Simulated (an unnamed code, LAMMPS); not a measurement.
## Glassy 43SiO2-29B2O3-14K2O-14Al2O3 (mol %) (81 atoms): a reference run and its variants

Density of this cell: 2.40 g/cm³. The cell holds 81 atoms: 9 Si, 12 B, 6 K, 6 Al and 48 O. Cell: a = 10.228 Å, b = 10.228 Å, c = 10.228 Å, α = 90.0°, β = 90.0°, γ = 90.0°. 81 atoms (9 Si, 12 B, 6 K, 6 Al, 48 O) placed at random at 2.31 g/cm³, melted at 3000 K for 20 ps at fixed volume with the Buckingham and Coulomb pair potential of Guillot and Sator (Geochim. Cosmochim. Acta 71, 1249 (2007)) with the boron terms of Wang et al. (J. Non-Cryst. Solids 498, 294 (2018)). Quenched from 3000 K to 300 K at 10 K/ps and fixed volume, held 10 ps at zero pressure.

Geometry: as built.

Reference run: Kohn-Sham DFT, PBE, PAW (set soft_2), plane waves (unnamed code), cutoff 420 eV, Γ point, gaussian smearing of 0.025 eV.

| Property | Result |
| --- | --- |
| r.m.s. force component | 1.036 eV/Å |
| pressure | -1.103 GPa |
| gap (highest filled to lowest empty level) | 2.8 eV |
| SCF cycles | 9 |
| time | 3 min on 4 threads of Arm Neoverse V2, shared host |

Variants, in no order:
A. basis.ecutwfc = "600 eV" and hamiltonian.dispersion = "d3bjatm"
B. cutoff 600 eV
C. k-mesh 2×2×2

**Question.** Rank the variants by how far their forces lie from the reference's, least first.

B, C, A.

| variant | Δ force, r.m.s. (meV/Å) | share of r.m.s. force (%) |
| --- | --- | --- |
| B. cutoff 600 eV | 0.838 | 0.0809 |
| C. k-mesh 2×2×2 | 5.66 | 0.546 |
| A. basis.ecutwfc = "600 eV" and hamiltonian.dispersion = "d3bjatm" | 9.73 | 0.939 |

[Hosts, paths, dates, database ids (printed as entryN), source tags and the programs' standing remarks are cut or masked in the printed files.]
